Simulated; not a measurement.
## In (I4/mmm, 1 atom in the cell): from the cell to its phonons

Aim: the vibrations of In (I4/mmm, 1 atom in the cell), their spectra, and whether the structure is stable.

Calculated with an electronic-structure code; DFT PBEsol, scalar-relativistic, plane waves, PAW.

**1. Starting point**

The structure is tetragonal, space group I4/mmm (No. 139). Conventional cell: a = 3.251 Å, b = 3.251 Å, c = 4.947 Å, α = 90.00°, β = 90.00°, γ = 90.00°. Nearest to In lie 12 In at 3.25 to 3.38 Å.

Structure file:

```cif
data_structure
_symmetry_space_group_name_H-M 'I4/mmm'
_symmetry_Int_Tables_number 139
_cell_length_a 3.2509
_cell_length_b 3.2509
_cell_length_c 4.9474
_cell_angle_alpha 90.000
_cell_angle_beta 90.000
_cell_angle_gamma 90.000
_cell_volume 52.29
loop_
_atom_site_label
_atom_site_type_symbol
_atom_site_symmetry_multiplicity
_atom_site_Wyckoff_symbol
_atom_site_fract_x
_atom_site_fract_y
_atom_site_fract_z
_atom_site_occupancy
In1 In 2 a 0.00000 0.00000 0.00000 1
```

**2. Relaxation**

The cell and atoms are relaxed, since residual forces and stress would shift the frequencies.

The input, input.yaml:

```yaml
crystal:
  lattice:
    - [-1.62547, 1.62547, 2.4737]
    - [1.62547, -1.62547, 2.4737]
    - [1.62547, 1.62547, -2.4737]
  atoms:
    - { symbol: In, position: [0.0, 0.0, 0.0] }
kpoints:
  mp_grid: { grid: [22, 22, 22] }
hamiltonian:
  xc: pbesol
scf:
  occupations: { method: gaussian, width: 0.1 }
output:
  forces: true
  stress: true
  eigenvalues: true
relax:
  adjacent_minimum: "off"
  f_tol: 0.005
  max_steps: 80
  cell: { stress_tol: 0.05 }
```

Run with:

```sh
> dft run input.yaml --threads 4 --pin off --max-ram 7168MiB --backend cpu --events-out ev --progress --plain --runs-dir out
```

Numbers of over 12 decimals in the logs are rounded to 6 here.

The log of the run:

```text
Engine: dft, aarch64-unknown-linux-gnu
Pseudopotentials: kind: paw
Pseudopotential: In, paw, valence charge 13, recommended cutoff 420 eV (normal), In.paw
Functional definition: PBEsol
  exchange = pbesol_x
  correlation = pbesol_c
Crystal: 1 atoms, lattice volume = 26.144 Å³
Basis set: ecut = 420 eV, 533 PW (Γ), exchange–correlation on 48×48×48 points (8 copies of the dense FFT grid, shifted against one another)
Bands: 11, of which v1, the nominal top of the filled ones, is band 7 counted from 1 (6 counted from 0)
Symmetry: 16 space group operations
Space group: I4/mmm (ITA 139), of the structure as read, at distance tolerance 3.0e-5 Å
k-points: 834 of 10648
Non-local potential: In, projectors of the file, l = 0: 2, l = 1: 2, l = 2: 2, l = 3: 2
PAW form: soft (Blöchl's): semilocal exchange-correlation on the pseudo side does not see the compensation charge
PAW frozen core: In, regenerated for the run's functional, and the local potential with it (the file was generated under x = pbe(κ = 0.804, μ = 0.219515), c = pbe(β = 0.066725))
PAW one-centre angular grid: In, 590 points (default); XC on 64 Gauss nodes
Initial density: superposition of atomic densities (neutral atoms: chi_scale 0, normalization atom), corrected by the library's trained network
Initial wavefunctions: pseudopotential atomic-orbital guess
Functional: x = pbesol(κ = 0.804, μ = 0.123457), c = pbesol(β = 0.046)
SCF iter   1: F=—  HF=-5525.409748 eV  |F-HF|=—  |Δ(HF+E_count)|=         —  Δρ=3.08e-3  dr2=2.40e-3  ethr=1.77e-3  ⟨swp⟩=4.9  Hψ=53999  notcnv=0
preconditioner: auto → none  [metal: Δε(μ)=0.005 eV  Ē_g=19.590 eV  σ=0.100 eV  W_gap=0.03  n_scr=8 (ndim 8)  ℏωp=26.2 eV  f_vac=0.000  D(μ)=0.40/eV (n_scr^D=0)  sad-step TF]
SCF iter   2: F=—  HF=-5525.408082 eV  |F-HF|=—  |Δ(HF+E_count)|=   1.67e-3  Δρ=1.24e-3  dr2=5.09e-4  ethr=1.84e-5  ⟨swp⟩=1.8  Hψ=19027  notcnv=0
SCF iter   3: F=—  HF=-5525.407874 eV  |F-HF|=—  |Δ(HF+E_count)|=   2.08e-4  Δρ=3.66e-4  dr2=1.70e-5  ethr=3.91e-6  ⟨swp⟩=2.0  Hψ=14129  notcnv=0  defer=5
SCF iter   4: F=—  HF=-5525.407868 eV  |F-HF|=—  |Δ(HF+E_count)|=   5.46e-6  Δρ=7.91e-5  dr2=1.41e-6  ethr=1.30e-7  ⟨swp⟩=2.0  Hψ=13776  notcnv=0  defer=3
iter 5 did not close the SCF: its close was put off for the readings that it lacked (scf_convergence_deferred on its scf_iter line)
SCF iter   5: F=-5525.407868 eV  HF=-5525.407868 eV  |F-HF|=5.42e-9  |Δ(HF+E_count)|=   6.93e-7  Δρ=5.51e-6  dr2=1.12e-8  ethr=1.09e-8  ⟨swp⟩=2.0  Hψ=13734  notcnv=0  defer=5
SCF iter   6: F=-5525.407868 eV  HF=-5525.407868 eV  |F-HF|=2.00e-11  |Δ(HF+E_count)|=   1.27e-9  Δρ=9.89e-7  dr2=1.44e-10  ethr=8.64e-11  ⟨swp⟩=4.1  Hψ=39894  notcnv=0
SCF 1 converged in 6 iterations: F = -5525.407868 eV  dr2 = 1.44e-10
  greatest PAW one-centre occupation: 0.982 electrons in one spin orbital (limit 2), on the In atom at site 0 (counted from 0), in its partial waves of l = 2
relax step   1: F+E_penalty+E_count = -5525.40786776 eV  Δ(F+E_penalty+E_count) = +0.000e0 eV  max|allowed force component| = 0.000e0 eV/Å  Δτ_max = 0.0000 Å  P = -0.954 GPa  Ω = 26.144 Å³  (6 SCF iters, dr2 threshold 1.00e-7 eV, accepted)
Crystal: 1 atoms, lattice volume = 25.606 Å³
Basis set: ecut = 420 eV, 517 PW (Γ), exchange–correlation on 48×48×48 points (8 copies of the dense FFT grid, shifted against one another)
Initial density: handed on by an earlier stage of this run
Initial wavefunctions: those handed on with the density
iter 1 solved again at ethr=5.24e-7 eV; its pass at ethr=3.10e-3 eV (dr2=6.82e-5 eV) is discarded
SCF iter   1: F=—  HF=-5525.409790 eV  |F-HF|=—  |Δ(HF+E_count)|=         —  Δρ=4.74e-4  dr2=7.51e-5  ethr=5.24e-7  ⟨swp⟩=3.0  Hψ=78454  notcnv=0
preconditioner: auto → none  [metal: Δε(μ)=0.007 eV  Ē_g=19.776 eV  σ=0.100 eV  W_gap=0.04  n_scr=8 (ndim 8)  ℏωp=26.5 eV  f_vac=0.000  D(μ)=0.39/eV (n_scr^D=0)]
SCF iter   2: F=—  HF=-5525.409763 eV  |F-HF|=—  |Δ(HF+E_count)|=   2.71e-5  Δρ=2.47e-4  dr2=7.75e-6  ethr=5.24e-7  ⟨swp⟩=2.4  Hψ=14702  notcnv=0
SCF iter   3: F=—  HF=-5525.409762 eV  |F-HF|=—  |Δ(HF+E_count)|=   7.95e-7  Δρ=7.82e-5  dr2=9.50e-7  ethr=5.96e-8  ⟨swp⟩=1.0  Hψ=9174  notcnv=0
SCF iter   4: F=-5525.409762 eV  HF=-5525.409762 eV  |F-HF|=4.17e-10  |Δ(HF+E_count)|=   4.64e-8  Δρ=2.97e-6  dr2=1.70e-9  ethr=7.69e-10  ⟨swp⟩=4.9  Hψ=47433  notcnv=0
SCF 2 converged in 4 iterations: F = -5525.409762 eV  dr2 = 1.70e-9
relax step   2: F+E_penalty+E_count = -5525.40976215 eV  Δ(F+E_penalty+E_count) = -1.894e-3 eV  max|allowed force component| = 0.000e0 eV/Å  Δτ_max = 0.0000 Å  P = -0.074 GPa  Ω = 25.606 Å³  energy of the carried Pulay correction = +1.276e-4 eV  (4 SCF iters, dr2 threshold 1.00e-7 eV, accepted)
Crystal: 1 atoms, lattice volume = 25.561 Å³
iter 1 solved again at ethr=3.15e-9 eV; its pass at ethr=3.10e-3 eV (dr2=4.10e-7 eV) is discarded
SCF iter   1: F=—  HF=-5525.409784 eV  |F-HF|=—  |Δ(HF+E_count)|=         —  Δρ=4.16e-5  dr2=5.51e-7  ethr=3.15e-9  ⟨swp⟩=3.8  Hψ=79155  notcnv=0
preconditioner: auto → none  [metal: Δε(μ)=0.017 eV  Ē_g=19.797 eV  σ=0.100 eV  W_gap=0.10  n_scr=8 (ndim 8)  ℏωp=26.5 eV  f_vac=0.000  D(μ)=0.39/eV (n_scr^D=0)]
SCF iter   2: F=—  HF=-5525.409784 eV  |F-HF|=—  |Δ(HF+E_count)|=   1.98e-7  Δρ=2.18e-5  dr2=6.19e-8  ethr=3.15e-9  ⟨swp⟩=2.0  Hψ=14253  notcnv=0
SCF iter   3: F=-5525.409784 eV  HF=-5525.409784 eV  |F-HF|=1.57e-10  |Δ(HF+E_count)|=   1.30e-9  Δρ=6.70e-6  dr2=7.10e-9  ethr=1.36e-10  ⟨swp⟩=5.0  Hψ=37456  notcnv=0
SCF 3 converged in 3 iterations: F = -5525.409784 eV  dr2 = 7.10e-9
relax step   3: F+E_penalty+E_count = -5525.40978388 eV  Δ(F+E_penalty+E_count) = -2.173e-5 eV  max|allowed force component| = 0.000e0 eV/Å  Δτ_max = 0.0000 Å  P = +0.005 GPa  Ω = 25.561 Å³  energy of the carried Pulay correction = +1.384e-4 eV  (3 SCF iters, dr2 threshold 1.77e-8 eV, accepted)
Initial wavefunctions: pseudopotential atomic-orbital guess (no wavefunctions were taken with the density)
iter 1 solved again at ethr=5.63e-8 eV; its pass at ethr=3.10e-3 eV (dr2=7.32e-6 eV) is discarded
SCF iter   1: F=—  HF=-5525.409643 eV  |F-HF|=—  |Δ(HF+E_count)|=         —  Δρ=4.30e-5  dr2=9.81e-8  ethr=5.63e-8  ⟨swp⟩=3.3  Hψ=79494  notcnv=0
preconditioner: auto → none  [metal: Δε(μ)=0.017 eV  Ē_g=19.798 eV  σ=0.100 eV  W_gap=0.10  n_scr=8 (ndim 8)  ℏωp=26.5 eV  f_vac=0.000  D(μ)=0.39/eV (n_scr^D=0)]
SCF iter   2: F=—  HF=-5525.409643 eV  |F-HF|=—  |Δ(HF+E_count)|=   2.73e-7  Δρ=1.85e-5  dr2=1.92e-8  ethr=7.54e-10  ⟨swp⟩=2.1  Hψ=13629  notcnv=0
SCF iter   3: F=—  HF=-5525.409643 eV  |F-HF|=—  |Δ(HF+E_count)|=   2.47e-9  Δρ=3.83e-6  dr2=7.66e-10  ethr=1.47e-10  ⟨swp⟩=2.1  Hψ=11011  notcnv=0
SCF iter   4: F=—  HF=-5525.409643 eV  |F-HF|=—  |Δ(HF+E_count)|=  1.44e-10  Δρ=5.19e-7  dr2=2.14e-11  ethr=5.89e-12  ⟨swp⟩=2.0  Hψ=13364  notcnv=0
SCF iter   5: F=-5525.409643 eV  HF=-5525.409643 eV  |F-HF|=0.00e0  |Δ(HF+E_count)|=  1.64e-11  Δρ=1.95e-8  dr2=2.78e-14  ethr=1.00e-12  ⟨swp⟩=5.5  Hψ=34966  notcnv=0
SCF 4 converged in 5 iterations: F = -5525.409643 eV  dr2 = 2.78e-14
relax step   4: F+E_penalty+E_count = -5525.40964308 eV  Δ(F+E_penalty+E_count) = +1.408e-4 eV  max|allowed force component| = 0.000e0 eV/Å  Δτ_max = 0.0000 Å  P = +0.005 GPa  Ω = 25.561 Å³  stress off target by 1.92e-2 GPa  SCF on the basis re-selected at this cell (its energy is not comparable with the rows above)  (5 SCF iters)
basis re-selected at this cell: Δ(F+E_penalty+E_count) = +1.408e-4 eV, ΔP = +0.000 GPa vs the last step (what re-selecting the basis moved, of the pressure what is left beyond the Pulay correction that the steps carried, after the strain that the cell walked since its last selection, with what the two solves' SCF thresholds leave and, on support functions, any second-order correction that the steps lacked; it is no measure of the basis error at this ecutwfc). This SCF's stress stands 1.92e-2 GPa from its target on what of the cell is left free (relax.cell.stress_tol is 5.00e-2 GPa) and its largest allowed force component is 0.00e0 eV/Å (relax.f_tol is 5.00e-3 eV/Å): [rest of the remark cut]
SCF converged after 5 iterations
Free energy (F): -5525.409643 eV
Harris-Foulkes:  -5525.409643 eV  (|F-HF|=0.00e0)
Internal energy: -5525.407710 eV  (E = F + TS)
E sigma→0 (E₀):  -5525.408676 eV
Entropy (-TS):   -0.001933 eV (-1.933 meV/atom)
Fermi energy:    10.421188 eV
--- Per-component energies (eV) ---
  E_band       = -20.899524
  E_kinetic    = 241.876683
  E_local      = -1061.848849  (includes V_loc(G=0)·N_el)
  E_nonlocal   = 367.377429
  E_hartree    = 415.459003
  E_xc         = -214.250393
  E_vxc        = -100.677668  (∫ρ·V_xc dr)
  E_paw        = -4081.368005  (= ΣΔE_a)
  E_vpaw       = -298.545147  (= ΣTr[D̂ρ^β])
  E_aug_tail   = 0.000025  (compensation charges beyond the density's cutoff)
  E_ewald      = -1192.889505
  E_core_change = 0.235902  (= ΣΔE_core)
  E_smearing   = -0.001933  (= −TS)
  E_closure    = -0.000000  (closes the sum)
  Σ components = -5525.409643   (vs F -5525.409643, Δ=0.00e0)
--- Forces (eV/Å), atoms counted from 1 ---
  atom   1  In     0.00000000     0.00000000    -0.00000000
  max |Σ_I F_I| component: 1.97e-31 eV/Å
--- Stress (GPa, compression-positive) ---
       -0.002511       0.000000       0.000000
        0.000000      -0.002511      -0.000000
        0.000000      -0.000000       0.019205
  P = ⅓ Tr σ = 0.0047 GPa (0.047 kbar)
--- Band table (eV; the first three rows and the last of 834) ---
  k-point 0: bands = [... 3 lower, -4.0388, -3.9255, 0.6916, 21.1433, 21.1433, 21.3280, 22.0389, 24.5671]
  k-point 1: bands = [... 3 lower, -4.0361, -3.9297, 0.7560, 20.6879, 20.8717, 20.8927, 21.7275, 25.0823]
  k-point 2: bands = [... 3 lower, -4.0298, -3.9410, 0.9498, 19.7438, 19.9380, 20.2844, 21.0986, 25.9186]
  k-point 833: bands = [... 3 lower, -3.7827, -3.7827, 7.4783, 7.6367, 15.2097, 15.2097, 18.7326, 18.7602]
--- Relaxed structure (3 steps of the walk, 3 accepted, 1 SCFs on fresh bases) ---
  F+E_penalty+E_count = -5525.40964308 eV   max|allowed force component| = 0.000e0 eV/Å   (the final SCF, on the basis selected at the relaxed cell)
  cell:  # Å, volume = 25.5608 Å³
    - [-1.612381, 1.612381, 2.457984]
    - [1.612381, -1.612381, 2.457984]
    - [1.612381, 1.612381, -2.457984]
  atoms:
    - { symbol: In, position: [0.0, 0.0, 0.0] }
```

Wall time 15 s (4 threads of Arm Neoverse V1, shared host); peak memory 0.56 GiB; 58 s of CPU time.

The steps of the relaxation:

```
step  energy less that of the first step (eV)  largest force component (eV/Å)  pressure (GPa)  volume (Å³)
   1                                   0.0000                          0.0000           -0.95        26.14
   2                                  -0.0019                          0.0000           -0.07        25.61
   3                                  -0.0019                          0.0000            0.00        25.56
  4*                                  -0.0018                          0.0000            0.00        25.56
```

Relaxation steps marked * repeat the geometry before them on a plane-wave basis chosen anew for their cell, so energy and pressure can jump there.

```
conventional cell, symmetrised  before  after  change
                         a (Å)   3.251  3.225  -0.8 %
                         b (Å)   3.251  3.225  -0.8 %
                         c (Å)   4.947  4.916  -0.6 %
              volume (Å³/atom)   26.14  25.56  -2.2 %
```

Final coordinates:

```
In
1.0
    -1.61238    1.61238    2.45798
     1.61238   -1.61238    2.45798
     1.61238    1.61238   -2.45798
In
1
Cartesian
  0.0000 0.0000 0.0000
```

This step gave:

```yaml
pressure: 0.004727 GPa
volume_per_atom: 25.56 Å³
gap_on_the_k_mesh: 0 eV
```

In this step the volume went from 26.14 to 25.56 Å³/atom.

**3. Relaxing to small forces for the phonons**

Phonons need a cell at rest on their own settings, so the relaxation is repeated with tight tolerances on forces and stress, using the mesh and the filling of the phonon run that follows.

The input, input.yaml:

```yaml
crystal:
  lattice:
    - [-1.6123807613, 1.6123807613, 2.4579840203]
    - [1.6123807613, -1.6123807613, 2.4579840203]
    - [1.6123807613, 1.6123807613, -2.4579840203]
  atoms:
    - { symbol: In, position: [0.0, 0.0, 0.0] }
kpoints:
  mp_grid: { grid: [24, 24, 24] }
hamiltonian:
  xc: pbesol
scf:
  occupations: { method: methfessel_paxton, width: 0.2 }
output:
  forces: true
  stress: true
  eigenvalues: true
  write_density: true
  write_potential: true
  elf: true
  volumetric_format: npy
relax:
  adjacent_minimum: "off"
  f_tol: 0.001
  max_steps: 60
  cell: { stress_tol: 0.01 }
```

The log of the run:

```text
[...]
Crystal: 1 atoms, lattice volume = 25.561 Å³
Basis set: ecut = 420 eV, 517 PW (Γ), exchange–correlation on 48×48×48 points (8 copies of the dense FFT grid, shifted against one another)
Bands: 11, of which v1, the nominal top of the filled ones, is band 7 counted from 1 (6 counted from 0)
Symmetry: 16 space group operations
[...]
k-points: 1063 of 13824
[...]
k-point 1062: bands = [... 3 lower, -3.7759, -3.7759, 7.4402, 7.6194, 15.2597, 15.2597, 18.7789, 18.8192]
--- Relaxed structure (4 steps of the walk, 4 accepted, 1 SCFs on fresh bases) ---
[...]
cell:  # Å, volume = 25.5459 Å³
    - [-1.609884, 1.609884, 2.464177]
    - [1.609884, -1.609884, 2.464177]
    - [1.609884, 1.609884, -2.464177]
  atoms:
    - { symbol: In, position: [0.0, 0.0, 0.0] }
[key lines of the parts left out:]
SCF converged after 4 iterations
Free energy (F): -5525.408645 eV
Fermi energy:    10.422041 eV
P = ⅓ Tr σ = 0.0026 GPa (0.026 kbar)
```

The job ended after 23 s (4 threads; peak memory 0.64 GiB; 90 s of CPU time).

The steps of the relaxation:

```
step  energy less that of the first step (eV)  largest force component (eV/Å)  pressure (GPa)  volume (Å³)
   1                                   0.0000                          0.0000           -0.03        25.56
   2                                   0.0000                          0.0000            0.00        25.54
   3                                   0.0000                          0.0000           -0.02        25.56
   4                                   0.0000                          0.0000            0.00        25.55
  5*                                   0.0000                          0.0000            0.00        25.55
```

Relaxation steps marked * repeat the geometry before them on a plane-wave basis chosen anew for their cell, so energy and pressure can jump there.

```
conventional cell, symmetrised  before  after  change
                         a (Å)   3.225  3.220  -0.2 %
                         b (Å)   3.225  3.220  -0.2 %
                         c (Å)   4.916  4.928  +0.3 %
              volume (Å³/atom)   25.56  25.55  -0.1 %
```

The relaxed structure:

```xyz
1
Lattice="-1.6099 1.6099 2.4642 1.6099 -1.6099 2.4642 1.6099 1.6099 -2.4642" Properties=species:S:1:pos:R:3 pbc="T T T"
In    0.0000    0.0000    0.0000
```

Numbers from this step:

```
pressure        : 0.002604 GPa
volume per atom : 25.55 Å³
```

Electrostatic potential energy in the ac plane of the conventional cell at fractional y = 0.000, with atoms of In within 0.2 Å of it. With pseudopotentials it is smooth inside the atoms' cores, unlike the true potential.

Values in eV, 21 rows by 14 columns, each cell a mean:
```
-33 -33 -31 -20  -4   6  10  11   9   4  -9 -24 -32 -33
-33 -32 -26 -14   0   8  10  11  10   6  -4 -18 -29 -32
-25 -22 -14  -3   5   9  11  12  11   8   3  -7 -18 -23
 -9  -7  -1   5   9  11  12  12  12  10   8   3  -3  -8
  4   5   7   9  11  12  12  13  12  12  10   9   6   5
 10  10  11  11  12  12  13  13  13  12  12  11  10  10
 12  12  12  12  12  12  12  12  12  12  12  12  12  12
 13  13  13  13  12  12  12  12  12  12  12  13  13  13
 13  13  13  13  12  12  11  11  11  12  12  13  13  13
 13  13  13  12  12  11  11  11  11  11  12  13  13  13
 13  13  13  12  12  11  11  11  11  11  12  13  13  13
 13  13  13  13  12  11  11  11  11  12  12  13  13  13
 13  13  13  13  12  12  12  12  12  12  12  13  13  13
 12  12  12  12  12  12  12  12  12  12  12  12  12  12
 10  11  11  12  12  12  13  13  13  12  12  11  11  10
  7   7   9  10  11  12  13  13  12  12  11  10   8   7
 -5  -3   2   6   9  11  12  12  12  11   9   5   0  -3
-21 -18 -10  -1   6  10  11  12  11   9   5  -3 -13 -19
-31 -30 -23 -11   2   8  11  11  10   7  -1 -15 -26 -30
-33 -33 -30 -19  -4   7  10  11   9   4  -8 -23 -32 -33
-33 -33 -32 -22  -6   6   9  10   9   3 -11 -26 -33 -33
```
Columns run along a (3.2 Å; values clipped at the 3rd and 97th percentile), rows up along c (4.9 Å), edges of the conventional cell, whose origin can differ from the input's. Atoms in or near the plane, at fractional coordinates: In at (0.00, 0.00).

Valence density in the ac plane of the conventional cell at fractional y = 0.000, with atoms of In within 0.2 Å of it. It is the smooth field of the valence electrons, not physical close to the nuclei.

Ten steps, logarithmic in the rise over the least value, from '_' (0 e/Å³) to '@' (12 e/Å³), each cell a mean:
```
@@@@##++--::......::==**%%@@
%%%%**==--........::--++##%%
****==--::....__....::--++**
==----::....______....::--==
::::......__________....::::
......__________________....
____________________________
____________________________
____________......__________
__________........__________
__________........__________
____________......__________
____________________________
____________________________
....______________________..
........____________........
----::::....______....::----
++++==--::..____....::--==++
####**==::........::--++**##
@@%%##++--::......::==**%%@@
@@@@%%**--::......::==**%%@@
```
Columns run along a (3.2 Å), rows up along c (4.9 Å), edges of the conventional cell, whose origin can differ from the input's. Atoms in or near the plane, at fractional coordinates: In at (0.00, 0.00).

ELF in the ac plane of the conventional cell at fractional y = 0.000, with atoms of In within 0.2 Å of it. It is the smooth field of the valence electrons, not physical close to the nuclei.

Ten even steps from '0' (0.00) to '9' (0.30), each cell a mean:
```
00388899989720
13688899988852
67888999988987
98888998998889
88888888888888
88888888888888
66778888887776
45678899987655
34568999987654
33568999998643
33568999998643
34568999997654
45568899987654
66677899887766
87788888888777
88888888888888
88888988888888
78988999988888
34798899988864
01488899989730
00379899989610
```
Columns run along a (3.2 Å), rows up along c (4.9 Å), edges of the conventional cell, whose origin can differ from the input's. Atoms in or near the plane, at fractional coordinates: In at (0.00, 0.00).

The forces vanish by symmetry and the pressure is 0.003 GPa, within the tolerances set. The cell now holds 25.55 Å³/atom.

(Continued in part 2 of 2.)

[Logs are printed without paths, hosts, clocks, repeated set-up lines and the standing remarks that a program may print on its own settings, such as how far it seeks lower states.]

[Hosts, paths, dates, database ids (printed as entryN), source tags and the programs' standing remarks are cut or masked in the printed files.]
